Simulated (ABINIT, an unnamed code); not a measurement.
**NaHO (P4/nmm): one start, several treatments of the self-energy**

Aim: compare treatments of exchange, screening and correlation for the gap of NaHO (P4/nmm).

Program: ABINIT 10.8.3. Level of theory: LDA and many-body steps on it, plane waves. Results are calculated unless marked as measured.

## (1) Starting point

Symmetry: P4/nmm, No. 129, tetragonal system. The conventional cell has a = 4.410 Å, b = 4.410 Å, c = 3.215 Å, α = 90.00°, β = 90.00°, γ = 90.00°. Na has 4 O at 2.33 Å nearest. H has 1 O at 0.97 Å nearest. Nearest to O lie 2 H at 0.97 to 2.25 Å and 4 Na at 2.33 Å. Farther neighbours and most contacts between anions are not listed.

The cell and positions are those that the Materials Project relaxed with its own functionals (PBE, PBE+U or r2SCAN), kept fixed.

## (2) Empty states on the mesh, 2×2×4 mesh, 127 bands

This step: ABINIT 10.8.3; DFT, LDA, plane waves, norm-conserving pseudopotentials.

The sums over transitions need many empty states on a uniform mesh; this step solves for them.

run.abi

```
acell 3*1.0 Angstrom
rprim 
  4.410346716200 0.000000000000 0.000000000000
  0.000000000000 4.410346716200 0.000000000000
  0.000000000000 0.000000000000 3.215392708200
ntypat 3
znucl 11 1 8
natom 6
typat 1 1 2 2 3 3
xred 
  0.000000000000 0.000000000000 0.000000000000
  0.500000000000 0.500000000000 0.000000000000
  0.000000000000 0.500000000000 0.535675870000
  0.500000000000 0.000000000000 0.464324130000
  0.000000000000 0.500000000000 0.235235840000
  0.500000000000 0.000000000000 0.764764160000
pp_dirpath "pseudos"
pseudos "Na.upf, H.upf, O.upf"
ecut 38
ngkpt 2 2 4
nshiftk 1
shiftk 0 0 0
kptopt 1
chksymbreak 0
iscf -2
irdden 1
istwfk *1
nband 127
nbdbuf 10
tolwfr 1e-09
nstep 60
prtvol 0
indata_prefix "in"
outdata_prefix "out"
tmpdata_prefix "tmp"
```

On the command line:

```bash
$ OMP_NUM_THREADS=1 mpirun -n 4 abinit run.abi > log
```

Numbers of over 12 decimals in the logs are rounded to 6 here.

Log:

```text
.Version 10.8.3 of ABINIT. v10.8.2 released Aug 2026.

 Symmetries : space group P4/n m m (#129); Bravais tP (primitive tetrag.)
[... echo of the input left out ...]
== DATASET  1 ==================================================================
-   mpi_nproc: 4, omp_nthreads: 1 (-1 if OMP is not activated)

--- !DatasetInfo
iteration_state: {dtset: 1, }
dimensions: {natom: 6, nkpt: 9, mband: 127, nsppol: 1, nspinor: 1, nspden: 1, mpw: 4789, }
cutoff_energies: {ecut:  38.0, pawecutdg:  -1.0, }
[...]
2.56659    2.57828    2.58686    2.62663    2.63866    2.65135    2.65135    2.65318
   2.65318    2.65368    2.66061    2.68142    2.68542    2.70380    2.70380    2.85482
   2.85862    2.85862    2.86329    2.90887    2.93392    2.94176    2.97059
 prteigrs : prtvol=0 or 1, do not print more k-points.

== END DATASET(S) ==============================================================
================================================================================

 -outvars: echo values of variables after computation  --------
            nband         127
             nkpt           9
          spgroup         129
 [... the other variables as echoed above ...]

 Calculation completed.
```

It took 41 s on 4 MPI ranks of Arm Neoverse V2, shared host; peak memory 0.4 GiB; 2.7 min of CPU time.

This step gave:

| Quantity | Value |
| --- | --- |
| gap | 3.194 eV |
| k of the valence top | 0.5, 0.5, 0 |
| k of the conduction bottom | 0, 0, 0 |
| least direct gap | 3.241 eV |
| k points computed | 9 |
| lowest point of the top converged band, above the valence top | 73.4424 eV |

On this mesh the gap is 3.194 eV.

The density comes from a self-consistent run that is not shown.

## (3) Screening, 2×2×4 mesh, 57 bands, screening to 114.3 eV

The RPA dielectric matrix is built and inverted for each q.

This step: RPA screening on LDA, plane waves, norm-conserving pseudopotentials.

run.abi: that of step 2 with these lines changed.

```diff
@@ -24,10 +24,11 @@
 chksymbreak 0
-iscf -2
-irdden 1
 istwfk *1
-nband 127
-nbdbuf 10
-tolwfr 1e-09
-nstep 60
-prtvol 0
+occopt 1
+irdwfk 1
+optdriver 3
+nband 57
+ecuteps 4.2
+inclvkb 2
+awtr 1
+symchi 1
 indata_prefix "in"
```

Log:

```text
.Version 10.8.3 of ABINIT. v10.8.2 released Aug 2026.

 Symmetries : space group P4/n m m (#129); Bravais tP (primitive tetrag.)
[... echo of the input left out ...]
== DATASET  1 ==================================================================
-   mpi_nproc: 4, omp_nthreads: 1 (-1 if OMP is not activated)

--- !DatasetInfo
iteration_state: {dtset: 1, }
dimensions: {natom: 6, nkpt: 9, mband: 57, nsppol: 1, nspinor: 1, nspden: 1, mpw: 4789, }
cutoff_energies: {ecut:  38.0, pawecutdg:  -1.0, }
electrons: {nelect:   3.20000000E+01, charge:   0.00000000E+00, occopt:   1.00000000E+00, tsmear:   1.00000000E-02, }

 SCREENING: Calculation of the susceptibility and dielectric matrices

 Based on a program developped by R.W. Godby, V. Olevano, G. Onida, and L. Reining.
 Incorporated in ABINIT by V. Olevano, G.-M. Rignanese, and M. Torrent.
.Using double precision arithmetic ; gwpc =  8

[... cell and pseudopotentials left out ...]
--------------------------------------------------------------------------------

 ==== K-mesh for the wavefunctions ====
 Number of points in the irreducible wedge :     9
[... list of points left out ...]
 Together with 16 symmetry operations and time-reversal symmetry
 yields    16 points in the full Brillouin Zone.

 ==== Q-mesh for the screening function ====
 Number of points in the irreducible wedge :     9
[... list of points left out ...]
 Together with 16 symmetry operations and time-reversal symmetry
 yields    16 points in the full Brillouin Zone.

 setmesh: FFT mesh size selected  =    32x   32x   24
          total number of points  =        24576

 vcoul_init : cutoff-mode = AUXILIARY_FUNCTION
 q-points for optical limit:   1
     1)      0.000010    0.000020    0.000030

- screening: taking advantage of time-reversal symmetry
- Maximum band index for partially occupied states nbvw = 16
- Remaining bands to be divided among processors   nbcw = 41
- Number of bands treated by each node ~10

 Number of electrons calculated from density =   32.0000; Expected =   32.0000
 average of density, n =  0.075818
 r_s =    1.4657
 omega_plasma =   26.5609 [eV]

 calculating chi0 at frequencies [eV] :
  1    0.000000E+00    0.000000E+00
  2    0.000000E+00    2.656089E+01

--------------------------------------------------------------------------------
  q-point number  1        q = ( 0.000000, 0.000000, 0.000000) [r.l.u.]
--------------------------------------------------------------------------------
[... chi0 elements left out ...]
 For q-point:  0.000010 0.000020 0.000030
  dielectric constant =   2.3442
  dielectric constant without local fields =   2.5606

  Average fulfillment of the sum rule on Im[epsilon] for q-point    1 :     30.87  [%]
[... wings left out ...]
  q-point number  2        q = ( 0.500000, 0.000000, 0.000000) [r.l.u.]
--------------------------------------------------------------------------------
[... chi0 elements left out ...]
  Average fulfillment of the sum rule on Im[epsilon] for q-point    2 :     38.83  [%]

 [... 7 further q-points ...]
```

The job ended after 12 s (4 MPI ranks; peak memory 0.9 GiB).

This step gave:

```yaml
eps_infinity_with_local_fields_on_this_mesh_along_the_program_s_q_direction: 2.344
the_same_without_local_fields: 2.561
plasma_frequency: 26.56 eV
plane_waves_in_the_screening_matrix: 161
```

Local fields lower ε∞ by 8 %. On a Γ-centred mesh this coarse the value itself is usually too large, while a short band sum pulls it down.

## (4) G0W0, Godby-Needs plasmon pole

The self-energy is evaluated for the states that the input lists, and the levels follow from it, in one-shot runs by the linearised quasiparticle equation.

This step: G0W0 on LDA, plane waves, norm-conserving pseudopotentials.

run.abi: that of step 3 with these lines changed.

```diff
@@ -27,8 +27,17 @@
 irdwfk 1
-optdriver 3
+optdriver 4
 nband 57
+gwcalctyp 0
+ecutsigx 38
+symsigma 1
+nkptgw 2
+kptgw 
+  0.5000000000 0.5000000000 0.0000000000
+  0.0000000000 0.0000000000 0.0000000000
+bdgw 
+  15 18
+  15 18
 ecuteps 4.2
-inclvkb 2
-awtr 1
-symchi 1
+irdscr 1
+ppmodel 1
 indata_prefix "in"
```

Log:

```text
.Version 10.8.3 of ABINIT. v10.8.2 released Aug 2026.

 Symmetries : space group P4/n m m (#129); Bravais tP (primitive tetrag.)
[... echo of the input left out ...]
== DATASET  1 ==================================================================
-   mpi_nproc: 4, omp_nthreads: 1 (-1 if OMP is not activated)

--- !DatasetInfo
iteration_state: {dtset: 1, }
dimensions: {natom: 6, nkpt: 9, mband: 57, nsppol: 1, nspinor: 1, nspden: 1, mpw: 4789, }
cutoff_energies: {ecut:  38.0, pawecutdg:  -1.0, }
electrons: {nelect:   3.20000000E+01, charge:   0.00000000E+00, occopt:   1.00000000E+00, tsmear:   1.00000000E-02, }

 SIGMA: Calculation of the GW corrections

 Based on a program developped by R.W. Godby, V. Olevano, G. Onida, and L. Reining.
 Incorporated in ABINIT by V. Olevano, G.-M. Rignanese, and M. Torrent.
.Using double precision arithmetic ; gwpc =  8

[... cell and pseudopotentials left out ...]
--------------------------------------------------------------------------------

 ==== K-mesh for the wavefunctions ====
 Number of points in the irreducible wedge :     9
[... list of points left out ...]
 Together with 16 symmetry operations and time-reversal symmetry
 yields    16 points in the full Brillouin Zone.

 ==== Q-mesh for screening function ====
 Number of points in the irreducible wedge :     9
[... list of points left out ...]
 Together with 16 symmetry operations and time-reversal symmetry
 yields    16 points in the full Brillouin Zone.

 vcoul_init : cutoff-mode = AUXILIARY_FUNCTION
 q-points for optical limit:   1
     1)      0.000010    0.000020    0.000030
 setmesh: FFT mesh size selected  =    48x   48x   36
          total number of points  =        82944

 Number of electrons calculated from density =   32.0000; Expected =   32.0000
 average of density, n =  0.075818
 r_s =    1.4657
 omega_plasma =   26.5609 [eV]

 === KS Band Gaps ===
  >>>> For spin  1
   Minimum direct gap =   3.2410 [eV], located at k-point      :   0.0000  0.0000  0.0000
   Fundamental gap    =   3.1944 [eV], Top of valence bands at :   0.5000  0.5000  0.0000
                                       Bottom of conduction at :   0.0000  0.0000  0.0000
 SIGMA fundamental parameters:
 PLASMON POLE MODEL  1
 number of plane-waves for SigmaX                 4789
 number of plane-waves for SigmaC and W            161
 number of plane-waves for wavefunctions          4789
 number of bands                                    57
 number of independent spin polarizations            1
 number of spinorial components                      1
 number of k-points in IBZ                           9
 number of q-points in IBZ                           9
 number of symmetry operations                      16
 number of k-points in BZ                           16
 number of q-points in BZ                           16
 number of frequencies for dSigma/dE                 9
 frequency step for dSigma/dE [eV]                0.25
 number of omega for Sigma on real axis              0
 max omega for Sigma on real axis  [eV]           0.00
 zcut for avoiding poles [eV]                     0.10

 EPSILON^-1 parameters (SCR file):
 dimension of the eps^-1 matrix on file            161
 dimension of the eps^-1 matrix used               161
 number of plane-waves for wavefunctions          4789
 number of bands                                    57
 number of q-points in IBZ                           9
 number of frequencies                               2
 number of real frequencies                          1
 number of imag frequencies                          1

 matrix elements of self-energy operator (all in [eV])

 Perturbative Calculation

--- !SelfEnergy_ee
iteration_state: {dtset: 1, }
kpoint     : [   0.500,    0.500,    0.000, ]
spin       : 1
KS_gap     :    6.001
QP_gap     :    9.240
Delta_QP_KS:    3.239
data: !SigmaeeData |
     Band     E0 <VxcDFT>   SigX SigC(E0)      Z dSigC/dE  Sig(E)    E-E0       E
       15  -0.607 -18.975 -24.863   4.367   0.796  -0.257 -20.185  -1.210  -1.817
       16  -0.607 -18.975 -24.863   4.367   0.796  -0.257 -20.185  -1.210  -1.817
       17   5.394 -10.520  -5.329  -2.842   0.864  -0.157  -8.491   2.029   7.423
       18   5.394 -10.520  -5.329  -2.842   0.864  -0.157  -8.491   2.029   7.423

--- !SelfEnergy_ee
iteration_state: {dtset: 1, }
kpoint     : [   0.000,    0.000,    0.000, ]
spin       : 1
KS_gap     :    3.241
QP_gap     :    6.243
Delta_QP_KS:    3.002
data: !SigmaeeData |
     Band     E0 <VxcDFT>   SigX SigC(E0)      Z dSigC/dE  Sig(E)    E-E0       E
       15  -0.654 -18.927 -24.845   4.367   0.796  -0.256 -20.161  -1.235  -1.889
       16  -0.654 -18.927 -24.845   4.367   0.796  -0.256 -20.161  -1.235  -1.889
       17   2.587 -10.080  -5.449  -2.600   0.870  -0.150  -8.313   1.767   4.354
       18   6.670 -10.454  -4.999  -2.929   0.862  -0.160  -8.277   2.178   8.847

== END DATASET(S) ==============================================================
================================================================================

 -outvars: echo values of variables after computation  --------
           etotal      0.0000000000E+00
            nband          57
             nkpt           9
          spgroup         129
 [... the other variables as echoed above ...]

 Calculation completed.
```

It took 3.6 s on 4 MPI ranks; peak memory 0.64 GiB; 14 s of CPU time.

This step gave:

| Property | Result |
| --- | --- |
| G0W0 gap on the points computed | 6.171 eV |
| starting gap on the mesh | 3.194 eV |
| k of the valence top | 0.5, 0.5, 0 |
| k of the conduction bottom | 0, 0, 0 |
| Z at the valence top | 0.796 |
| Z at the conduction bottom | 0.87 |
| least direct G0W0 gap on the computed points | 6.243 eV |

The gap on the mesh goes from 3.19 eV to 6.17 eV, a correction of +2.98 eV.

## (5) G0W0, Hybertsen-Louie plasmon pole

run.abi: that of step 4 with these lines changed.

```diff
@@ -41,3 +41,3 @@
 irdscr 1
-ppmodel 1
+ppmodel 2
 indata_prefix "in"
```

Log:

```text
.Version 10.8.3 of ABINIT. v10.8.2 released Aug 2026.

 Symmetries : space group P4/n m m (#129); Bravais tP (primitive tetrag.)
[... echo of the input left out ...]
== DATASET  1 ==================================================================
-   mpi_nproc: 4, omp_nthreads: 1 (-1 if OMP is not activated)

--- !DatasetInfo
iteration_state: {dtset: 1, }
dimensions: {natom: 6, nkpt: 9, mband: 57, nsppol: 1, nspinor: 1, nspden: 1, mpw: 4789, }
cutoff_energies: {ecut:  38.0, pawecutdg:  -1.0, }
electrons: {nelect:   3.20000000E+01, charge:   0.00000000E+00, occopt:   1.00000000E+00, tsmear:   1.00000000E-02, }

 SIGMA: Calculation of the GW corrections

 Based on a program developped by R.W. Godby, V. Olevano, G. Onida, and L. Reining.
 Incorporated in ABINIT by V. Olevano, G.-M. Rignanese, and M. Torrent.
.Using double precision arithmetic ; gwpc =  8

[... cell and pseudopotentials left out ...]
--------------------------------------------------------------------------------

 ==== K-mesh for the wavefunctions ====
 Number of points in the irreducible wedge :     9
[... list of points left out ...]
 Together with 16 symmetry operations and time-reversal symmetry
 yields    16 points in the full Brillouin Zone.

 ==== Q-mesh for screening function ====
 Number of points in the irreducible wedge :     9
[... list of points left out ...]
 Together with 16 symmetry operations and time-reversal symmetry
 yields    16 points in the full Brillouin Zone.

 vcoul_init : cutoff-mode = AUXILIARY_FUNCTION
 q-points for optical limit:   1
     1)      0.000010    0.000020    0.000030
 setmesh: FFT mesh size selected  =    48x   48x   36
          total number of points  =        82944

 Number of electrons calculated from density =   32.0000; Expected =   32.0000
[...]
number of omega for Sigma on real axis              0
 max omega for Sigma on real axis  [eV]           0.00
 zcut for avoiding poles [eV]                     0.10

 EPSILON^-1 parameters (SCR file):
 dimension of the eps^-1 matrix on file            161
 dimension of the eps^-1 matrix used               161
 number of plane-waves for wavefunctions          4789
 number of bands                                    57
 number of q-points in IBZ                           9
 number of frequencies                               2
 number of real frequencies                          1
 number of imag frequencies                          1

 matrix elements of self-energy operator (all in [eV])

 Perturbative Calculation

--- !SelfEnergy_ee
iteration_state: {dtset: 1, }
kpoint     : [   0.500,    0.500,    0.000, ]
spin       : 1
KS_gap     :    6.001
QP_gap     :   10.222
Delta_QP_KS:    4.221
data: !SigmaeeData |
     Band     E0 <VxcDFT>   SigX SigC(E0)      Z dSigC/dE  Sig(E)    E-E0       E
       15  -0.607 -18.975 -24.863   3.568   0.894  -0.118 -21.049  -2.073  -2.681
       16  -0.607 -18.975 -24.863   3.568   0.894  -0.118 -21.049  -2.073  -2.681
       17   5.394 -10.520  -5.329  -2.854   0.919  -0.088  -8.372   2.148   7.542
[...]
--- !SelfEnergy_ee
iteration_state: {dtset: 1, }
kpoint     : [   0.000,    0.000,    0.000, ]
spin       : 1
KS_gap     :    3.241
QP_gap     :    6.890
Delta_QP_KS:    3.649
data: !SigmaeeData |
     Band     E0 <VxcDFT>   SigX SigC(E0)      Z dSigC/dE  Sig(E)    E-E0       E
[...]
17   2.587 -10.080  -5.449  -2.944   0.918  -0.090  -8.532   1.548   4.135
       18   6.670 -10.454  -4.999  -2.803   0.921  -0.086  -8.012   2.442   9.112

== END DATASET(S) ==============================================================
================================================================================

 -outvars: echo values of variables after computation  --------
           etotal      0.0000000000E+00
            nband          57
             nkpt           9
          spgroup         129
 [... the other variables as echoed above ...]

 Calculation completed.
```

Elapsed: 3.6 s, on 4 MPI ranks; peak memory 0.63 GiB; 14 s of CPU time.

Numbers from this step:

* G0W0 gap on the points computed: 6.816 eV
* starting gap on the mesh: 3.194 eV
* k of the valence top: 0.5, 0.5, 0
* k of the conduction bottom: 0, 0, 0
* Z at the valence top: 0.894
* Z at the conduction bottom: 0.918
* least direct G0W0 gap on the computed points: 6.89 eV

Against G0W0 in ABINIT (2×2×4 mesh, 57 bands, screening to 114.3 eV, Godby-Needs plasmon pole), the gap moves by +0.645 eV.

## (6) G0W0, Engel-Farid plasmon pole

run.abi: that of step 5 with these lines changed.

```diff
@@ -41,3 +41,3 @@
 irdscr 1
-ppmodel 2
+ppmodel 4
 indata_prefix "in"
```

Log:

```text
.Version 10.8.3 of ABINIT. v10.8.2 released Aug 2026.

 Symmetries : space group P4/n m m (#129); Bravais tP (primitive tetrag.)
[... echo of the input left out ...]
== DATASET  1 ==================================================================
-   mpi_nproc: 4, omp_nthreads: 1 (-1 if OMP is not activated)

--- !DatasetInfo
iteration_state: {dtset: 1, }
dimensions: {natom: 6, nkpt: 9, mband: 57, nsppol: 1, nspinor: 1, nspden: 1, mpw: 4789, }
cutoff_energies: {ecut:  38.0, pawecutdg:  -1.0, }
[...]
Band     E0 <VxcDFT>   SigX SigC(E0)      Z dSigC/dE  Sig(E)    E-E0       E
[...]
17   2.587 -10.080  -5.449  -2.691   0.883  -0.133  -8.368   1.713   4.300
       18   6.670 -10.454  -4.999  -2.981   0.875  -0.143  -8.290   2.165   8.834

== END DATASET(S) ==============================================================
================================================================================

 -outvars: echo values of variables after computation  --------
           etotal      0.0000000000E+00
            nband          57
             nkpt           9
          spgroup         129
 [... the other variables as echoed above ...]

 Calculation completed.
```

The job ended after 3 s (4 MPI ranks; peak memory 0.36 GiB).

Numbers from this step:

```yaml
g0w0_gap_on_the_points_computed: 6.159 eV
starting_gap_on_the_mesh: 3.194 eV
k_of_the_valence_top: 0.5, 0.5, 0
k_of_the_conduction_bottom: 0, 0, 0
least_direct_g0w0_gap_on_the_computed_points: 6.232 eV
```

Against G0W0 in ABINIT (2×2×4 mesh, 57 bands, screening to 114.3 eV, Godby-Needs plasmon pole), the gap moves by −0.012 eV.

(Continued in part 2 of 2.)

[Paths, hosts, dates, memory and timing lines, banners, echoed tables and standing remarks are left out of the program output.]

[Logs are printed without paths, hosts, clocks, repeated set-up lines and the standing remarks that a program may print on its own settings, such as how far it seeks lower states.]

[Runs of the session that timed out or met a known fault of the program may be left out.]

[Hosts, paths, dates, database ids (printed as entryN), source tags and the programs' standing remarks are cut or masked in the printed files.]

[G0W0 gaps are taken among the corrected bands and points alone; a level outside them can change the order at an edge.]

[Where the unnamed code stands beside ABINIT at settings called matched, ABINIT's density can come from a denser mesh and the files from another edition; pairs whose starting gaps differed by over 0.03 eV were left out, so agreement reads better than it is.]
